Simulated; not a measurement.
**FeO (Wuestite): which magnetic order is lowest**

Does FeO (Wuestite) prefer parallel or opposed moments?

Calculated with an electronic-structure code; PBEsol with U = 4.5 eV on Fe d; plane-wave spin-polarised DFT, collinear, default PAW files, self-consistent single point.

## 1. The structure

It takes space group Fm-3m (No. 225, cubic). The conventional cell has a = 4.300 Å, b = 4.300 Å, c = 4.300 Å, α = 90.00°, β = 90.00°, γ = 90.00°. Nearest to Fe lie 6 O at 2.15 Å. O has 6 Fe at 2.15 Å nearest. Farther neighbours and most contacts between anions are not listed.

## 2. Start 1: ferro +

A self-consistent run from these starting moments shows which magnetic state they lead to.

All moments start parallel, the simplest order.

input.yaml

```yaml
crystal:
  lattice:
    - [0.0, 2.15, 2.15]
    - [2.15, 0.0, 2.15]
    - [2.15, 2.15, 0.0]
  atoms:
    - { symbol: Fe, position: [0.0, 0.0, 0.0], spin: 4.0 }
    - { symbol: O, position: [0.5, 0.5, 0.5] }
magnetization:
  spin_polarized: true
kpoints:
  mp_grid: { grid: [12, 12, 12] }
hamiltonian:
  xc: pbesol
  hubbard: { sites: [{ species: Fe, l: d, u_eff: 4.5 }] }
scf:
  occupations: { method: fermi_dirac, width: 0.1 }
checkpoint:
  write: ground.run
  compress: false
  write_wavefunctions: false
  write_every: 100000
```

On the command line:

```console
$ dft run input.yaml --threads 4 --pin off --max-ram 8192MiB --backend cpu --events-out ev --progress --plain --runs-dir out
```

Numbers of over 12 decimals in the logs are rounded to 6 here.

The program printed:

```text
Fe: projections on atomic orbitals take those of the free atom [Ne] 3s2 3p6 3d6 4s2, of charge +0.00 (hamiltonian.pseudopotentials.projection_atoms); the dataset's partial waves leave at most 1.1e-6 of an orbital's norm unspanned inside its sphere
O: projections on atomic orbitals take those of the free atom [He] 2s2 2p4, of charge +0.00 (hamiltonian.pseudopotentials.projection_atoms); the dataset's partial waves leave at most 1.9e-8 of an orbital's norm unspanned inside its sphere
Engine: dft, aarch64-unknown-linux-gnu
Pseudopotentials: kind: paw
Pseudopotential: Fe, paw, valence charge 16, recommended cutoff 420 eV (normal), Fe.paw
Pseudopotential: O, paw, valence charge 6, recommended cutoff 420 eV (normal), O.paw
Functional definition: PBEsol
  exchange = pbesol_x
  correlation = pbesol_c
Crystal: 2 atoms, lattice volume = 19.877 Å³
Basis set: ecut = 420 eV, 387 PW (Γ)
Bands: 17, of which v1, the nominal top of the filled ones, is band 11 counted from 1 (10 counted from 0)
Symmetry: 48 space group operations
Space group: Fm-3m (ITA 225), of the structure as read, at distance tolerance 2.7e-5 Å
Magnetic group: BNS 225.116 (UNI 1618), of the structure as read, at distance tolerance 2.7e-5 Å
k-points: 72 of 1728
Non-local potential: Fe, projectors of the file, l = 0: 3, l = 1: 2, l = 2: 3, l = 3: 1
Non-local potential: O, projectors of the file, l = 0: 2, l = 1: 2, l = 2: 1
PAW form: soft (Blöchl's): semilocal exchange-correlation on the pseudo side does not see the compensation charge
PAW frozen core: Fe, regenerated for the run's functional, and the local potential with it (the file was generated under x = pbe(κ = 0.804, μ = 0.219515), c = pbe(β = 0.066725))
PAW frozen core: O, regenerated for the run's functional, and the local potential with it (the file was generated under x = pbe(κ = 0.804, μ = 0.219515), c = pbe(β = 0.066725))
PAW one-centre angular grid: Fe, 590 points (default); XC on 64 Gauss nodes
PAW one-centre angular grid: O, 110 points (default); XC on 64 Gauss nodes
Initial density: superposition of atomic densities (chi_scale 0.1, normalization cell, long waves kept (reshape's long-wave potential 0.00 eV rms))
Starting moments: Σ|m| = 4 μB on 1 of 2 sites
Initial wavefunctions: pseudopotential atomic-orbital guess
Functional: x = pbesol(κ = 0.804, μ = 0.123457), c = pbesol(β = 0.046)
SCF iter   1: F=—  HF=-5007.031664 eV  |F-HF|=—  |Δ(HF+E_count)|=         —  Δρ=1.02e-1 (↑6.41e-2 ↓1.02e-1)  dr2=4.06e0  dr2_m=1.84e-1  M=3.999 μB ∫|m|=3.999 μB  β_m=0.30  ethr=3.10e-3  ⟨swp⟩=4.0  Hψ=10055  notcnv=0
preconditioner: auto → none  [metal: Δε(μ)=0.033 eV  Ē_g=14.439 eV  σ=0.100 eV  W_gap=0.08  n_scr=8 (ndim 8)  ℏωp=31.2 eV  f_vac=0.000  D(μ)=2.01/eV (n_scr^D=26)  sad-step TF]
SCF iter   2: F=—  HF=-5006.472685 eV  |F-HF|=—  |Δ(HF+E_count)|=   5.59e-1  Δρ=3.26e-2 (↑3.08e-2 ↓3.26e-2)  dr2=3.87e-1  dr2_m=6.78e-2  M=4.002 μB ∫|m|=4.002 μB  β_m=1.00  ethr=3.10e-3  ⟨swp⟩=2.6  Hψ=5539  notcnv=0
SCF iter   3: F=—  HF=-5006.577382 eV  |F-HF|=—  |Δ(HF+E_count)|=   1.05e-1  Δρ=1.58e-2 (↑1.58e-2 ↓1.16e-2)  dr2=4.62e-2  dr2_m=6.28e-3  M=4.008 μB ∫|m|=4.016 μB  β_m=1.00  ethr=1.76e-3  ⟨swp⟩=2.1  Hψ=4237  notcnv=0
SCF iter   4: F=—  HF=-5006.651578 eV  |F-HF|=—  |Δ(HF+E_count)|=   7.42e-2  Δρ=6.18e-3 (↑6.18e-3 ↓5.94e-3)  dr2=6.29e-3  dr2_m=4.83e-4  M=4.010 μB ∫|m|=4.022 μB  β_m=1.00  ethr=2.10e-4  ⟨swp⟩=2.2  Hψ=4104  notcnv=0
SCF iter   5: F=—  HF=-5006.700499 eV  |F-HF|=—  |Δ(HF+E_count)|=   4.89e-2  Δρ=1.36e-3 (↑9.58e-4 ↓1.36e-3)  dr2=6.62e-4  dr2_m=2.53e-5  M=4.008 μB ∫|m|=4.022 μB  β_m=0.30  ethr=2.86e-5  ⟨swp⟩=2.3  Hψ=4761  notcnv=0
Mixer restart at iter 5: flushing history
spin-set hold released at iteration 5 (site moments contracting): the magnetisation degrees of freedom join the quasi-Newton model from the next iteration; the mixer history was flushed
SCF iter   6: F=—  HF=-5006.721477 eV  |F-HF|=—  |Δ(HF+E_count)|=   2.10e-2  Δρ=9.92e-4 (↑8.10e-4 ↓9.92e-4)  dr2=3.01e-4  dr2_m=1.84e-5  M=4.007 μB ∫|m|=4.021 μB  β_m=0.65  ethr=3.01e-6  ⟨swp⟩=2.2  Hψ=2973  notcnv=0
SCF iter   7: F=—  HF=-5006.744046 eV  |F-HF|=—  |Δ(HF+E_count)|=   2.26e-2  Δρ=7.63e-4 (↑5.93e-4 ↓7.63e-4)  dr2=2.58e-4  dr2_m=9.35e-6  M=4.004 μB ∫|m|=4.019 μB  β_m=0.61  ethr=1.37e-6  ⟨swp⟩=2.0  Hψ=4306  notcnv=0
SCF iter   8: F=—  HF=-5006.744041 eV  |F-HF|=—  |Δ(HF+E_count)|=   4.98e-6  Δρ=5.80e-4 (↑3.67e-4 ↓5.80e-4)  dr2=1.38e-4  dr2_m=4.28e-6  M=4.003 μB ∫|m|=4.018 μB  β_m=0.52  ethr=1.17e-6  ⟨swp⟩=2.2  Hψ=3901  notcnv=0
SCF iter   9: F=—  HF=-5006.744020 eV  |F-HF|=—  |Δ(HF+E_count)|=   2.09e-5  Δρ=1.68e-4 (↑1.27e-4 ↓1.68e-4)  dr2=9.67e-6  dr2_m=1.01e-6  M=4.003 μB ∫|m|=4.018 μB  β_m=0.66  ethr=6.27e-7  ⟨swp⟩=1.6  Hψ=2900  notcnv=0
[...]
SCF 1 converged in 12 iterations: F = -5006.744021 eV  dr2 = 1.15e-10
  greatest PAW one-centre occupation: 1.005 electrons in one spin orbital (limit 2), on the Fe atom at site 0 (counted from 0), in its partial waves of l = 1
Symmetry: 12 space group operations
k-points: 189 of 1728
Initial density: read from a saved state, or passed on in memory by an earlier SCF of this step, an earlier step, the calling program or the single point that the run made first
Starting moments: Σ|m| = 4 μB on 1 of 2 sites; this step starts from the density that it was given
[...]
preconditioner: auto → none  [insulator: Δε(μ)=1.203 eV  Ē_g=14.918 eV  σ=0.100 eV  W_gap=0.98  n_scr=8 (ndim 8)  ℏωp=31.2 eV  f_vac=0.000  D(μ)=0.00/eV (n_scr^D=0)  ε∞_Penn≈5.4]
[...]
SCF 2 converged in 6 iterations: F = -5007.476921 eV  dr2 = 8.93e-9
Symmetry: 8 space group operations
k-points: 280 of 1728
[...]
preconditioner: auto → none  [insulator: Δε(μ)=0.988 eV  Ē_g=14.914 eV  σ=0.100 eV  W_gap=0.97  n_scr=8 (ndim 8)  ℏωp=31.2 eV  f_vac=0.000  D(μ)=0.00/eV (n_scr^D=0)  ε∞_Penn≈5.4]
[...]
SCF iter   4: F=—  HF=-5007.463279 eV  |F-HF|=—  |Δ(HF+E_count)|=   9.96e-5  Δρ=8.33e-5 (↑8.33e-5 ↓7.29e-5)  dr2=1.45e-6  dr2_m=4.51e-7  M=4.000 μB ∫|m|=4.000 μB  ethr=7.31e-7  ⟨swp⟩=1.0  Hψ=21904  notcnv=0
SCF iter   5: F=-5007.463279 eV  HF=-5007.463279 eV  |F-HF|=1.07e-8  |Δ(HF+E_count)|=   3.69e-7  Δρ=9.73e-6 (↑9.73e-6 ↓7.68e-6)  dr2=1.31e-8  dr2_m=6.60e-9  M=4.000 μB ∫|m|=4.000 μB  ethr=4.55e-10  ⟨swp⟩=1.6  Hψ=26743  notcnv=0
SCF iter   6: F=-5007.463279 eV  HF=-5007.463279 eV  |F-HF|=1.06e-8  |Δ(HF+E_count)|=  4.82e-11  Δρ=9.72e-6 (↑9.72e-6 ↓7.66e-6)  dr2=1.30e-8  dr2_m=6.62e-9  M=4.000 μB ∫|m|=4.000 μB  ethr=5.96e-11  ⟨swp⟩=1.0  Hψ=31302  notcnv=0
SCF 3 converged in 6 iterations: F = -5007.463279 eV  dr2 = 1.30e-8
iter 1 solved again at ethr=5.18e-9 eV; its pass at ethr=3.10e-3 eV (dr2=1.14e-6 eV) is discarded
SCF iter   1: F=—  HF=-5007.476921 eV  |F-HF|=—  |Δ(HF+E_count)|=         —  Δρ=9.53e-6 (↑9.53e-6 ↓6.76e-6)  dr2=9.03e-9  dr2_m=7.18e-9  M=4.000 μB ∫|m|=4.005 μB  β_m=0.30  ethr=5.18e-9  ⟨swp⟩=3.0  Hψ=46261  notcnv=0
preconditioner: auto → none  [insulator: Δε(μ)=0.961 eV  Ē_g=14.881 eV  σ=0.100 eV  W_gap=0.94  n_scr=8 (ndim 8)  ℏωp=31.2 eV  f_vac=0.000  D(μ)=0.00/eV (n_scr^D=0)  ε∞_Penn≈5.4]
SCF iter   2: F=-5007.476921 eV  HF=-5007.476921 eV  |F-HF|=1.19e-9  |Δ(HF+E_count)|=  8.02e-10  Δρ=5.60e-6 (↑5.32e-6 ↓5.60e-6)  dr2=1.31e-9  dr2_m=4.55e-9  M=4.000 μB ∫|m|=4.005 μB  ethr=4.11e-11  ⟨swp⟩=4.1  Hψ=18237  notcnv=0
SCF 4 converged in 2 iterations: F = -5007.476921 eV  dr2 = 1.31e-9
Symmetry: 4 space group operations
k-points: 476 of 1728
Initial wavefunctions: those read from a saved state, or passed on in memory by an earlier step or the calling program
iter 1 solved again at ethr=5.96e-12 eV; its pass at ethr=4.55e-6 eV (dr2=1.31e-9 eV) is discarded
SCF iter   1: F=—  HF=-5007.476921 eV  |F-HF|=—  |Δ(HF+E_count)|=         —  Δρ=5.60e-6 (↑5.32e-6 ↓5.60e-6)  dr2=1.31e-9  dr2_m=4.55e-9  M=4.000 μB ∫|m|=4.005 μB  ethr=5.96e-12  ⟨swp⟩=1.0  Hψ=92717  notcnv=0
SCF iter   2: F=—  HF=-5007.476921 eV  |F-HF|=—  |Δ(HF+E_count)|=   1.32e-7  Δρ=3.08e-5 (↑3.08e-5 ↓2.90e-5)  dr2=4.08e-7  dr2_m=1.03e-8  M=4.000 μB ∫|m|=4.005 μB  ethr=4.55e-6  ⟨swp⟩=1.0  Hψ=68370  notcnv=0
SCF iter   3: F=-5007.476921 eV  HF=-5007.476921 eV  |F-HF|=2.68e-9  |Δ(HF+E_count)|=   1.30e-7  Δρ=3.05e-6 (↑3.05e-6 ↓2.64e-6)  dr2=3.18e-9  dr2_m=1.07e-10  M=4.000 μB ∫|m|=4.005 μB  ethr=4.55e-10  ⟨swp⟩=1.0  Hψ=36176  notcnv=0
an SCF along what the orbitals of the run's state read of its open shells (or to have them read: on a GPU, or by another smearing), with 44 of the crystal's symmetry operations given up (476 k-points in place of 72), reached no lower state that the run goes on to. This is no proof of a minimum
SCF converged after 2 iterations
Magnetization: 4.0000 μB (13.0000 up, 9.0000 down)
Absolute magnetization: 4.0043 μB (∫|ρ↑−ρ↓|, with the PAW one-centre terms)
Spin contamination: 0.0055 ħ² per cell (⟨S²⟩ above its minimum at these occupations)
Per-site moments (μB) at R_I (Å): [(3.480074, 0.886875), (0.202537, 0.886875)]
Free energy (F): -5007.476921 eV
Harris-Foulkes:  -5007.476921 eV  (|F-HF|=1.19e-9)
Internal energy: -5007.476876 eV  (E = F + TS)
E sigma→0 (E₀):  -5007.476899 eV
Entropy (-TS):   -0.000045 eV (-0.023 meV/atom)
Fermi energy:    14.350320 eV
--- Per-component energies (eV) ---
  E_band       = -276.145898
  E_kinetic    = 514.769444
  E_local      = -2589.385935  (includes V_loc(G=0)·N_el)
  E_nonlocal   = 282.797094
  E_hartree    = 1054.586381
  E_xc         = -186.168495
  E_vxc        = -239.907104  (∫ρ·V_xc dr)
  E_hubbard    = 0.731918  (on-site DFT+U / exact-exchange correction)
  E_vhub       = -12.629444  (the Hubbard potential's part of the band-sum identity)
  E_paw        = -1493.074779  (= ΣΔE_a)
  E_vpaw       = -340.965334  (= ΣTr[D̂ρ^β])
  E_aug_tail   = 0.003322  (compensation charges beyond the density's cutoff)
  E_ewald      = -2591.950317
  E_core_change = 0.214490  (= ΣΔE_core)
  E_smearing   = -0.000045  (= −TS)
  E_closure    = 0.000000  (closes the sum)
  Σ components = -5007.476921   (vs F -5007.476921, Δ=0.00e0)
--- Band table (eV; the first three rows and the last of 378) ---
  k-point 0 ↑: bands = [... 7 lower, 8.7319, 8.7319, 9.4366, 11.0751, 11.0958, 11.0958, 14.6355, 29.4939, ... 2 higher]
  k-point 1 ↑: bands = [... 7 lower, 8.4876, 8.5370, 9.4350, 10.7164, 11.3598, 11.3739, 15.1728, 28.3970, ... 2 higher]
  k-point 2 ↑: bands = [... 7 lower, 8.0345, 8.0445, 9.4930, 10.2083, 11.9576, 11.9704, 16.2659, 26.6112, ... 2 higher]
  k-point 188 ↓: bands = [... 7 lower, 9.9387, 13.4771, 17.1883, 17.1883, 18.8907, 18.8907, 19.2506, 24.2533, ... 2 higher]
Occupation matrices written to <dir>
```

Wall time 42 s (4 threads of Arm Neoverse V1, shared host); peak memory 1.1 GiB; 2.6 min of CPU time.

Site moment by atom:

```csv
atom,site moment (μB)
Fe1,3.48
O2,0.20
```

The run ends ferromagnetic, with moments up to 3.48 μB.

## 3. Start 2: antiferro q=(0,1/2,1/2) +−

Wavevectors q are in fractions of the reciprocal vectors of the first cell as typed.

Now an order with opposed moments, at the same cutoff and smearing.

The shells start from the occupation matrices of the lowest run so far, in the hope that the orders share one orbital state.

The cell is doubled to 4 atoms to hold this order.

input.yaml

```yaml
crystal:
  lattice:
    - [0.0, 2.15, 2.15]
    - [4.3, 0.0, 4.3]
    - [4.3, 2.15, 2.15]
  atoms:
    - { symbol: Fe, position: [0.0, 0.0, 0.0], spin: 4.0 }
    - { symbol: Fe, position: [0.0, 0.5, 0.0], spin: -4.0 }
    - { symbol: O, position: [0.5, 0.0, 0.5] }
    - { symbol: O, position: [0.5, 0.5, 0.5] }
magnetization:
  spin_polarized: true
kpoints:
  mp_grid: { grid: [12, 6, 12] }
hamiltonian:
  xc: pbesol
  hubbard:
    occupation_matrices:
      a0_more:
        matrix:
          - [0.9957, 0.0, 0.0, 0.0, 0.0001]
          - [0.0, 0.9978, -0.0002, 0.0001, 0.0002]
          - [0.0, -0.0002, 0.9978, -0.0001, 0.0002]
          - [0.0, 0.0001, -0.0001, 0.9957, 0.0]
          - [0.0001, 0.0002, 0.0002, 0.0, 0.9978]
      a0_less:
        matrix:
          - [0.1084, 0.0026, 0.0026, 0.0, 0.0051]
          - [0.0026, 0.3532, 0.3071, 0.0044, -0.3071]
          - [0.0026, 0.3071, 0.3532, -0.0044, -0.3071]
          - [0.0, 0.0044, -0.0044, 0.1084, 0.0]
          - [0.0051, -0.3071, -0.3071, 0.0, 0.3532]
    sites:
      - { site: 0, l: d, u_eff: 4.5, starting_ns: [{ spin: up, occupation_matrix: a0_more }, { spin: down, occupation_matrix: a0_less }] }
      - { site: 1, l: d, u_eff: 4.5, starting_ns: [{ spin: up, occupation_matrix: a0_less }, { spin: down, occupation_matrix: a0_more }] }
scf:
  occupations: { method: fermi_dirac, width: 0.1 }
  lower_state_search: "off"
checkpoint:
  write: ground.run
  compress: false
  write_wavefunctions: false
  write_every: 100000
```

The program printed:

```text
Warning: crystal.symmetry: narrowed to the stabiliser of the occupation matrices — unitary ops 16 → 2, anti-unitary 16 → 2; lowered by the specified shells (site 0, l: d), (site 1, l: d); largest admitted image defect 4.4e-16, smallest excluded 8.9e-5 — at a rounding scale rather than a splitting's, so precision (not physics) most likely lowered the group: (i) a fixed point transcribed at too few decimals — re-emit the block at full precision (to 7 decimals or more, rounded to nearest) from a symmetrised source (a converged report's `n_mat` / `n_mat_spinor`) (of a frozen-density pass: in the run whose state it reads); [rest of the remark cut]
basis.fft_grid_basis auto: the FFT boxes are laid along the combinations [[1, 0, 0], [0, 1, -1], [-1, 0, 1]] of the cell's own vectors, 3.041, 3.041 and 4.300 Å long. The dense box has 24×24×30 points. Along the cell's own vectors, as sized, it would have 24×45×36, 2.25 times as many. basis.fft_grid_basis: typed keeps the cell's own vectors: state it where this run's energies or levels are differenced outside the engine with another run's, or held beside a run that keeps those vectors.
[...]
Crystal: 4 atoms, lattice volume = 39.753 Å³
Basis set: ecut = 420 eV, 775 PW (Γ), FFT grids on a1, a2−a3, −a1+a3
Bands: 32, of which v1, the nominal top of the filled ones, is band 22 counted from 1 (21 counted from 0)
Symmetry: 2 space group operations
k-points: 436 of 864
[...]
Starting moments: Σ|m| = 8 μB on 2 of 4 sites
[...]
SCF iter   1: F=—  HF=-10015.974561 eV  |F-HF|=—  |Δ(HF+E_count)|=         —  Δρ=1.03e-1 (↑1.03e-1 ↓1.03e-1)  dr2=8.64e0  dr2_m=8.53e-1  M=0.000 μB ∫|m|=7.381 μB  β_m=0.30  ethr=3.10e-3  ⟨swp⟩=4.7  Hψ=47677  notcnv=0  defer=358
[...]
SCF iter  44: F=-10014.925741 eV  HF=-10014.925741 eV  |F-HF|=1.38e-9  |Δ(HF+E_count)|=   4.97e-6  Δρ=1.53e-6 (↑1.53e-6 ↓1.53e-6)  dr2=4.86e-10  dr2_m=4.13e-10  M=0.000 μB ∫|m|=7.651 μB  ethr=2.27e-10  ⟨swp⟩=4.0  Hψ=41112  notcnv=0
SCF 1 converged in 44 iterations: F = -10014.925741 eV  dr2 = 4.86e-10
[...]
SCF converged after 44 iterations
Magnetization: 0.0000 μB (22.0000 up, 22.0000 down)
Absolute magnetization: 7.6515 μB (∫|ρ↑−ρ↓|, with the PAW one-centre terms)
[...]
Per-site moments (μB) at R_I (Å): [(3.456715, 0.886875), (-3.456715, 0.886875), (-0.052273, 0.886875), (0.052273, 0.886875)]
Free energy (F): -10014.925741 eV
[...]
Internal energy: -10014.925708 eV  (E = F + TS)
E sigma→0 (E₀):  -10014.925725 eV
Entropy (-TS):   -0.000033 eV (-0.008 meV/atom)
Fermi energy:    14.572956 eV
[...]
--- Specified on-site occupations, and those of the state reported ---
  electrons in the specified blocks: 12.5224 specified, 12.5229 found
  site 0 (l=d) ↓: largest change of an orbital's occupation 0.2834; electrons 1.2764 specified, 1.2815 found; spectral distance 0.0189
  site 1 (l=d) ↑: largest change of an orbital's occupation 0.2834; electrons 1.2764 specified, 1.2815 found; spectral distance 0.0189
[...]
Occupation matrices written to <dir>
```

Elapsed: 40 s, on 4 threads; peak memory 1 GiB.

Site moment by atom:

```csv
atom,site moment (μB)
Fe1,3.46
Fe2,-3.46
O3,-0.05
O4,0.05
```

The run ends antiferromagnetic, with moments up to 3.46 μB, 7.03 meV an atom above the first run in free energy.

[end of part 1 of 2]

[Logs and program files are shortened in this print: banners, set-up blocks, solver, clock and traceback lines can be left out without a mark of their own.]

[Logs are printed without paths, hosts, clocks, repeated set-up lines and the standing remarks that a program may print on its own settings, such as how far it seeks lower states.]

[Hosts, paths, dates, database ids (printed as entryN), source tags and the programs' standing remarks are cut or masked in the printed files.]

[Where a cell is said to come from a database of computed structures, the database is the Materials Project.]
